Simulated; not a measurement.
**Charge state +2 of Mg_i (void) in GaN (F-43m)**

Aim: the structure, spin and electronic states of Mg_i (void) in GaN (F-43m) with charge +2. The model is a cell of 54 host atoms with 1 Mg put in.

Method: plane-wave PAW DFT, r2SCAN; relaxation and single points of a defect supercell at fixed charge in a uniform background.

## 1. The structure

The cell holds 55 atoms: 27 Ga, 27 N and 1 Mg. Cell: a = 9.542 Å, b = 9.542 Å, c = 9.542 Å, α = 60.0°, β = 60.0°, γ = 60.0°. It derives from GaN (space group F-43m). Nearest the centre at fractional (0.250, 0.250, 0.917): Mg55 at 0.00 Å, Ga25 at 1.95 Å, Ga7 at 1.95 Å, Ga19 at 1.95 Å, Ga29 at 1.95 Å, N20 at 2.25 Å, N8 at 2.25 Å, N2 at 2.25 Å. The cell carries charge +2.

Structure file:

```xyz
55
Lattice="0.0000 6.7473 6.7473 6.7473 0.0000 6.7473 6.7473 6.7473 0.0000" Properties=species:S:1:pos:R:3 pbc="T T T"
Ga    0.0000    0.0000    0.0000
N     1.1245    1.1245    1.1245
Ga    2.2491    2.2491    0.0000
N     3.3736    3.3736    1.1245
Ga    4.4982    4.4982    0.0000
N     5.6227    5.6227    1.1245
Ga    2.2491    0.0000    2.2491
N     3.3736    1.1245    3.3736
Ga    4.4982    2.2491    2.2491
N     5.6227    3.3736    3.3736
Ga    6.7473    4.4982    2.2491
N     7.8718    5.6227    3.3736
Ga    4.4982    0.0000    4.4982
N     5.6227    1.1245    5.6227
Ga    6.7473    2.2491    4.4982
N     7.8718    3.3736    5.6227
Ga    8.9964    4.4982    4.4982
N    10.1209    5.6227    5.6227
Ga    0.0000    2.2491    2.2491
N     1.1245    3.3736    3.3736
Ga    2.2491    4.4982    2.2491
N     3.3736    5.6227    3.3736
Ga    4.4982    6.7473    2.2491
N     5.6227    7.8718    3.3736
Ga    2.2491    2.2491    4.4982
N     3.3736    3.3736    5.6227
Ga    4.4982    4.4982    4.4982
N     5.6227    5.6227    5.6227
Ga    6.7473    6.7473    4.4982
N     7.8718    7.8718    5.6227
Ga    4.4982    2.2491    6.7473
N     5.6227    3.3736    7.8718
Ga    6.7473    4.4982    6.7473
N     7.8718    5.6227    7.8718
Ga    8.9964    6.7473    6.7473
N    10.1209    7.8718    7.8718
Ga    0.0000    4.4982    4.4982
N     1.1245    5.6227    5.6227
Ga    2.2491    6.7473    4.4982
N     3.3736    7.8718    5.6227
Ga    4.4982    8.9964    4.4982
N     5.6227   10.1209    5.6227
Ga    2.2491    4.4982    6.7473
N     3.3736    5.6227    7.8718
Ga    4.4982    6.7473    6.7473
N     5.6227    7.8718    7.8718
Ga    6.7473    8.9964    6.7473
N     7.8718   10.1209    7.8718
Ga    4.4982    4.4982    8.9964
N     5.6227    5.6227   10.1209
Ga    6.7473    6.7473    8.9964
N     7.8718    7.8718   10.1209
Ga    8.9964    8.9964    8.9964
N    10.1209   10.1209   10.1209
Mg    7.8718    7.8718    3.3736
```

Screening for the image-charge correction: ε∞ = 6.00, ε0 = 10.56, computed on the host (DFPT, PBEsol, on the r2SCAN cell), and a cell off the functional's own equilibrium shifts the ionic part.

The cell's shortest repeat is 9.5 Å.

## 2. Geometry, r2SCAN

Random displacements of about 0.05 Å break the site symmetry at the start, so that the relaxation can reach a distorted minimum if there is one. Forces are taken on a 2×2×2 shifted mesh. The cell holds 2 electrons fewer than the neutral one, with a uniform background that keeps it neutral on the whole.

File qp2.relax/input.yaml:

```yaml
crystal:
  lattice:
    - [0.0, 2.24909694, 2.24909694]
    - [2.24909694, 0.0, 2.24909694]
    - [2.24909694, 2.24909694, 0.0]
  atoms:
    - { symbol: Ga, position: [0.0, 0.0, 0.0] }
    - { symbol: "N", position: [0.25, 0.25, 0.25] }
  supercell: [3, 3, 3]
  defects: [{ interstitial: { symbol: Mg, position: [0.25, 0.25, 0.916667] } }]
total_charge: 2
basis:
  ecutwfc: 500
  xc_grid: 2
hamiltonian:
  xc: r2scan
  pseudopotentials: { kind: paw, paw: { folder: soft_1 } }
kpoints:
  mp_grid: { grid: [2, 2, 2], shift: [0.5, 0.5, 0.5] }
scf:
  occupations: { method: fixed }
  max_iter: 100
output:
  forces: true
  charged_corrections: { epsilon: 6.0, static_epsilon: 10.56 }
relax:
  f_tol: 0.02
  max_steps: 80
  random_displacement: { amplitude: 0.05, seed: 6540 }
checkpoint:
  write: "../qp2.relax.run"
  compress: false
  write_wavefunctions: true
  write_every: 100000
```

Launch:

```
$ dft run input.yaml --threads 4 --pin off --max-ram 15073MiB --backend cpu --events-out ev --progress --plain --runs-dir out
```

Numbers of over 12 decimals in the logs are rounded to 6 here.

The log of the run:

```text
[... repeated set-up lines and file paths are left out, and long positions are rounded to six places ...]
Engine: dft, x86_64-unknown-linux-gnu
Pseudopotentials: kind: paw
Pseudopotential: Ga, paw, valence charge 13, recommended cutoff 500 eV (meta_gga), soft_1/Ga.paw
Pseudopotential: N, paw, valence charge 5, recommended cutoff 500 eV (meta_gga), soft_1/N.paw
Pseudopotential: Mg, paw, valence charge 10, recommended cutoff 500 eV (meta_gga), soft_1/Mg.paw
Functional definition: r2SCAN
  parameter k0 = 0.174
  parameter k1 = 0.065
  parameter a1 = 4.9479
  exchange = r2scan_x(k0 = k0, k1 = k1, a1 = a1)
  correlation = r2scan_c
Crystal: 55 atoms, lattice volume = 614.353 Å³
Basis set: ecut = 500 eV, 15593 PW (Γ), exchange–correlation on 144×144×144 points (8 copies of the dense FFT grid, shifted against one another)
Bands: 302, of which v1, the nominal top of the filled ones, is band 247 counted from 1 (246 counted from 0)
Symmetry: 1 space group operations
k-points: 4 of 8 (time reversal used)
Non-local potential: Ga, projectors of the file, l = 0: 2, l = 1: 2, l = 2: 3, l = 3: 1
Non-local potential: N, projectors of the file, l = 0: 2, l = 1: 2, l = 2: 1
Non-local potential: Mg, projectors of the file, l = 0: 3, l = 1: 2, l = 2: 1
PAW form: soft (Blöchl's): semilocal exchange-correlation on the pseudo side does not see the compensation charge
PAW frozen core: Ga, regenerated for the run's functional (the file was generated under x = pbe(κ = 0.804, μ = 0.219515), c = pbe(β = 0.066725))
PAW frozen core: N, regenerated for the run's functional (the file was generated under x = pbe(κ = 0.804, μ = 0.219515), c = pbe(β = 0.066725))
PAW frozen core: Mg, regenerated for the run's functional (the file was generated under x = pbe(κ = 0.804, μ = 0.219515), c = pbe(β = 0.066725))
PAW one-centre angular grid: Ga, 590 points (default); XC on 160 Gauss nodes
PAW one-centre angular grid: N, 302 points (default); XC on 160 Gauss nodes
PAW one-centre angular grid: Mg, 302 points (default); XC on 224 Gauss nodes
Initial density: superposition of atomic densities (chi_scale 0.1, normalization cell, long waves kept (reshape's long-wave potential 0.24 eV rms))
Initial wavefunctions: pseudopotential atomic-orbital guess
Functional: x = r2scan, c = r2scan; τ floored in thin density (d = 2e-4 eV/Å³)
SCF iter   1: F=—  HF=-114714.811880 eV  |F-HF|=—  |Δ(HF+E_count)|=         —  Δρ=1.26e-1  dr2=7.25e1  dr2_τ=7.30e0  ethr=3.10e-3  ⟨swp⟩=5.0  Hψ=3501  notcnv=0  defer=212
preconditioner: auto → Resta (q_TF=auto, 2.631 Å⁻¹)  ε∞=4.3  [insulator: Δε(μ)=2.802 eV  Ē_g=18.106 eV  n_scr=168 (ndim 8)  ℏωp=33.0 eV  f_vac=0.000  ε∞_Penn≈4.3]
SCF iter   2: F=—  HF=-114697.879400 eV  |F-HF|=—  |Δ(HF+E_count)|=    1.69e1  Δρ=5.52e-2  dr2=1.14e1  dr2_τ=9.12e-1  ethr=3.10e-3  ⟨swp⟩=3.0  Hψ=2319  notcnv=0  defer=210
SCF iter   3: F=—  HF=-114698.038606 eV  |F-HF|=—  |Δ(HF+E_count)|=   1.59e-1  Δρ=1.79e-2  dr2=1.67e0  dr2_τ=1.23e-1  ethr=2.31e-3  ⟨swp⟩=2.8  Hψ=1356  notcnv=0  defer=209
SCF iter   4: F=—  HF=-114697.913723 eV  |F-HF|=—  |Δ(HF+E_count)|=   1.25e-1  Δρ=4.86e-3  dr2=8.93e-2  dr2_τ=5.49e-3  ethr=3.37e-4  ⟨swp⟩=3.0  Hψ=2312  notcnv=0  defer=203
SCF iter   5: F=—  HF=-114697.969581 eV  |F-HF|=—  |Δ(HF+E_count)|=   5.59e-2  Δρ=2.08e-3  dr2=2.53e-2  dr2_τ=3.82e-3  ethr=1.81e-5  ⟨swp⟩=2.8  Hψ=1995  notcnv=0  defer=212
SCF iter   6: F=—  HF=-114697.961196 eV  |F-HF|=—  |Δ(HF+E_count)|=   8.39e-3  Δρ=4.92e-4  dr2=1.33e-3  dr2_τ=6.69e-5  ethr=5.12e-6  ⟨swp⟩=2.8  Hψ=1995  notcnv=0  defer=212
SCF iter   7: F=—  HF=-114697.960935 eV  |F-HF|=—  |Δ(HF+E_count)|=   2.61e-4  Δρ=1.69e-4  dr2=1.21e-4  dr2_τ=1.58e-5  ethr=2.70e-7  ⟨swp⟩=2.0  Hψ=2188  notcnv=0  defer=212
SCF iter   8: F=—  HF=-114697.961042 eV  |F-HF|=—  |Δ(HF+E_count)|=   1.07e-4  Δρ=6.11e-5  dr2=1.58e-5  dr2_τ=1.53e-6  ethr=2.46e-8  ⟨swp⟩=2.0  Hψ=1984  notcnv=0  defer=212
SCF iter   9: F=-114697.961054 eV  HF=-114697.961054 eV  |F-HF|=4.68e-7  |Δ(HF+E_count)|=   1.25e-5  Δρ=2.05e-5  dr2=2.18e-6  dr2_τ=2.37e-7  ethr=2.02e-9  ⟨swp⟩=4.0  Hψ=3388  notcnv=0
SCF 1 converged in 9 iterations: F = -114697.961054 eV  dr2 = 2.18e-6
  greatest PAW one-centre occupation: 1.000 electrons in one spin orbital (limit 2), on the Mg atom at site 54 (counted from 0), in its partial waves of l = 0
relax step   1: F+E_penalty+E_count = -114697.96105376 eV  Δ(F+E_penalty+E_count) = +0.000e0 eV  max|allowed force component| = 8.277e0 eV/Å  Δτ_max = 0.0000 Å  (9 SCF iters, dr2 threshold 1.00e-5 eV, accepted)
[... the SCF cycles and remarks between the steps are left out from here to the last step ...]
relax step   2: F+E_penalty+E_count = -114705.31970969 eV  Δ(F+E_penalty+E_count) = -7.359e0 eV  max|allowed force component| = 3.107e0 eV/Å  Δτ_max = 0.1953 Å  (7 SCF iters, dr2 threshold 1.00e-4 eV, accepted)
relax step   3: F+E_penalty+E_count = -114706.83072536 eV  Δ(F+E_penalty+E_count) = -1.511e0 eV  max|allowed force component| = 3.653e-1 eV/Å  Δτ_max = 0.1351 Å  (6 SCF iters, dr2 threshold 1.00e-4 eV, accepted)
relax step   4: F+E_penalty+E_count = -114706.88711116 eV  Δ(F+E_penalty+E_count) = -5.639e-2 eV  max|allowed force component| = 5.487e-2 eV/Å  Δτ_max = 0.0349 Å  (6 SCF iters, dr2 threshold 8.34e-6 eV, accepted)
SCF iter   1: F=—  HF=-114706.887506 eV  |F-HF|=—  |Δ(HF+E_count)|=         —  Δρ=1.99e-4  dr2=2.26e-4  dr2_τ=8.81e-4  ethr=6.55e-7  ⟨swp⟩=4.0  Hψ=2724  notcnv=0  defer=212
SCF iter   2: F=—  HF=-114706.887567 eV  |F-HF|=—  |Δ(HF+E_count)|=   6.06e-5  Δρ=1.03e-4  dr2=4.88e-5  dr2_τ=1.17e-6  ethr=4.57e-8  ⟨swp⟩=2.0  Hψ=2261  notcnv=0  defer=201
SCF iter   3: F=—  HF=-114706.887535 eV  |F-HF|=—  |Δ(HF+E_count)|=   3.22e-5  Δρ=2.46e-5  dr2=3.39e-6  dr2_τ=5.36e-7  ethr=9.88e-9  ⟨swp⟩=2.0  Hψ=1965  notcnv=0  defer=201
SCF iter   4: F=—  HF=-114706.887535 eV  |F-HF|=—  |Δ(HF+E_count)|=   6.73e-8  Δρ=8.47e-6  dr2=3.07e-7  dr2_τ=1.93e-8  ethr=6.85e-10  ⟨swp⟩=2.0  Hψ=1987  notcnv=0  defer=201
SCF iter   5: F=-114706.887535 eV  HF=-114706.887535 eV  |F-HF|=2.33e-8  |Δ(HF+E_count)|=   5.33e-8  Δρ=3.50e-6  dr2=5.98e-8  dr2_τ=3.43e-9  ethr=2.02e-11  ⟨swp⟩=4.0  Hψ=4005  notcnv=0
SCF 5 converged in 5 iterations: F = -114706.887535 eV  dr2 = 5.98e-8
relax step   5: F+E_penalty+E_count = -114706.88753464 eV  Δ(F+E_penalty+E_count) = -4.235e-4 eV  max|allowed force component| = 1.932e-3 eV/Å  Δτ_max = 0.0029 Å  (5 SCF iters, accepted)
NSCF: frozen V_eff on 4 k-points
the band table was solved once a step of the walk had ended and its energy, with any forces and stress, was formed, with the checks that follow a solve (4804 applications of the Hamiltonian). They found nothing against the state; [...]
iter 1 solved again at ethr=1.21e-11 eV; its pass at ethr=3.10e-3 eV (dr2=5.98e-8 eV) is discarded
SCF iter   1: F=—  HF=-114706.887535 eV  |F-HF|=—  |Δ(HF+E_count)|=         —  Δρ=3.50e-6  dr2=5.98e-8  dr2_τ=3.43e-9  ethr=1.21e-11  ⟨swp⟩=1.0  Hψ=3364  notcnv=0
SCF iter   2: F=-114706.887535 eV  HF=-114706.887535 eV  |F-HF|=2.30e-9  |Δ(HF+E_count)|=   4.80e-9  Δρ=1.91e-6  dr2=2.07e-8  dr2_τ=6.13e-10  ethr=1.21e-11  ⟨swp⟩=3.8  Hψ=3215  notcnv=0
SCF 6 converged in 2 iterations: F = -114706.887535 eV  dr2 = 2.07e-8
NSCF: frozen V_eff on 4 k-points
the band table was solved once a step of the walk had ended and its energy, with any forces and stress, was formed, with the checks that follow a solve (3600 applications of the Hamiltonian). They found nothing against the state; [...]
SCF converged after 2 iterations
Free energy (F): -114706.887535 eV
Harris-Foulkes:  -114706.887535 eV  (|F-HF|=2.30e-9)
Internal energy: -114706.887535 eV  (E = F + TS)
E sigma→0 (E₀):  -114706.887535 eV
Fermi energy:    9.644703 eV
--- Per-component energies (eV) ---
  E_band       = -621.046069
  E_kinetic    = 6550.148092
  E_local      = -39349.863003  (includes V_loc(G=0)·N_el)
  E_nonlocal   = -1242.195210
  E_hartree    = 24631.734232
  E_xc         = -3140.854849
  E_vxc        = -3798.968907  (∫ρ·V_xc dr)
  E_paw        = -58113.983266  (= ΣΔE_a)
  E_vpaw       = -12250.830576  (= ΣTr[D̂ρ^β])
  E_aug_tail   = 0.000573  (compensation charges beyond the density's cutoff)
  E_vtau       = 207.194713  (kinetic-family band-sum trace: ∫τ·v_τ [+ j·A + Jᵃ·Aᵃ] dr)
  E_ewald      = -44023.416882
  E_core_change = -18.457222  (= ΣΔE_core)
  E_smearing   = -0.000000  (= −TS)
  E_closure    = -0.000000  (closes the sum)
  E_deformation_potential = 36.964251  (in the stress; not in F)
  Σ components = -114706.887535   (vs F -114706.887535, Δ=0.00e0)
--- Forces (eV/Å), atoms counted from 1 ---
  atom   1  Ga     0.00089735     0.00118735     0.00119516
  atom   2  N     -0.00077741     0.00081781    -0.00040971
  [... 4 atoms left out ...]
  atom   7  Ga    -0.00016684    -0.00095727    -0.00103865
  atom   8  N      0.00195381     0.00076128     0.00077550
  [... 3 atoms left out ...]
  atom  12  N     -0.00018365    -0.00093098     0.00039198
  [... 6 atoms left out ...]
  atom  19  Ga     0.00156962    -0.00076024     0.00001954
  atom  20  N     -0.00010054     0.00061968    -0.00003491
  [... 4 atoms left out ...]
  atom  25  Ga    -0.00141743    -0.00083778    -0.00050947
  [... 3 atoms left out ...]
  atom  29  Ga     0.00128160    -0.00017666    -0.00034599
  atom  30  N      0.00061170     0.00024455     0.00095007
  [... 24 atoms left out ...]
  atom  55  Mg    -0.00011131     0.00023235     0.00040305
  max |Σ_I F_I| component: 1.11e-3 eV/Å
--- Charged-cell corrections in eV (Makov–Payne, q = +2.000 e, ε = 10.560) ---
  F (periodic)     = -114706.887535  (uncorrected; the corrections below are reported, never added to it)
  E_corr1          = +0.926584  (monopole, q²α_M/2εL)
  F Makov-Payne    = -114705.960951  (F + E_corr1; no measured alignment; for a localised charge, not one spread in a band: unchecked)
  no potential alignment in this run, which stands beside a crystal: run the host's input off dft write-host-input, and read the two finished runs by dft place-levels (neither reads a slab, a wire or a sheet, whose cell leaves a vacuum)
--- Band table (eV) ---
  k-point 0: bands = ["-67.9182", "-33.0524", "-33.0520", "-33.0520", [... 294 left out ...] "19.2410", "19.7518", "20.0933", "20.0934"]
  k-point 1: bands = ["-67.9182", "-33.0524", "-33.0520", "-33.0520", [... 294 left out ...] "19.1432", "19.3406", "19.4774", "19.6719"]
  [... further k-points left out ...]
--- Relaxed structure (5 steps of the walk, 5 accepted, 0 SCFs on fresh bases) ---
  F+E_penalty+E_count = -114706.88753464 eV   max|allowed force component| = 1.932e-3 eV/Å
  atoms:
    - { symbol: Ga, position: [-4.228428953830188e-5, -0.000158, -0.001531] }
    - { symbol: N, position: [0.087613, 0.087509, 0.078788] }
    [... 4 atoms left out ...]
    - { symbol: Ga, position: [-0.035640, 0.345005, 0.011658] }
    - { symbol: N, position: [0.087624, 0.412120, 0.078779] }
    [... 3 atoms left out ...]
    - { symbol: N, position: [0.087624, 0.412127, 0.754161] }
    [... 6 atoms left out ...]
    - { symbol: Ga, position: [0.345126, -0.035766, 0.011655] }
    - { symbol: N, position: [0.412244, 0.087502, 0.078787] }
    [... 4 atoms left out ...]
    - { symbol: Ga, position: [0.345147, 0.345029, 0.011697] }
    [... 3 atoms left out ...]
    - { symbol: Ga, position: [0.345132, 0.344993, 0.630887] }
    - { symbol: N, position: [0.412248, 0.412120, 0.754159] }
    [... 24 atoms left out ...]
    - { symbol: Mg, position: [0.249952, 0.249830, 0.916485] }
```

The job ended after 3.1 min (4 threads of AMD EPYC 7R13 (Zen 3), shared host; peak memory 5.4 GiB; 12 min of CPU time).

The steps of the relaxation:

```tsv
step	energy less that of the first step (eV)	largest force component (eV/Å)
1	0.0000	8.2767
2	-7.3587	3.1073
3	-8.8697	0.3653
4	-8.9261	0.0549
5	-8.9265	0.0019
```

The atoms that moved most (Å, from the sites as typed, ahead of the random displacement, the mean shift of all atoms taken out):

```tsv
atom	dx	dy	dz	length
Ga25	0.160	0.160	0.160	0.278
Ga29	-0.160	-0.160	0.160	0.277
Ga19	-0.160	0.160	-0.160	0.277
Ga7	0.160	-0.160	-0.160	0.277
N26	0.076	0.076	0.076	0.131
N28	-0.075	-0.075	0.075	0.130
N44	0.075	-0.075	-0.075	0.130
N32	-0.075	0.075	-0.075	0.130
```

The largest force component ends at 0.0019 eV/Å, within the tolerance of 0.02 eV/Å. The energy fell by 8.93 eV, counted from the randomly displaced start.

Neighbours of Mg55 at the end:

```tsv
atom	distance (Å)
N8	2.190
N30	2.190
N20	2.190
N24	2.190
N12	2.191
N2	2.191
Ga7	2.225
Ga19	2.225
Ga29	2.225
Ga25	2.225
```

(Part 1 of 2 ends here.)

[Logs are printed without paths, hosts, clocks, repeated set-up lines and the standing remarks that a program may print on its own settings, such as how far it seeks lower states.]

[Hosts, paths, dates, database ids (printed as entryN), source tags and the programs' standing remarks are cut or masked in the printed files.]

[A defect's name tells the site on which it was built; relaxed atoms can leave that site.]

[For some hosts the program warned that the k-mesh of the response run may be too coarse for force constants and the static dielectric constant; such warnings are not shown here.]
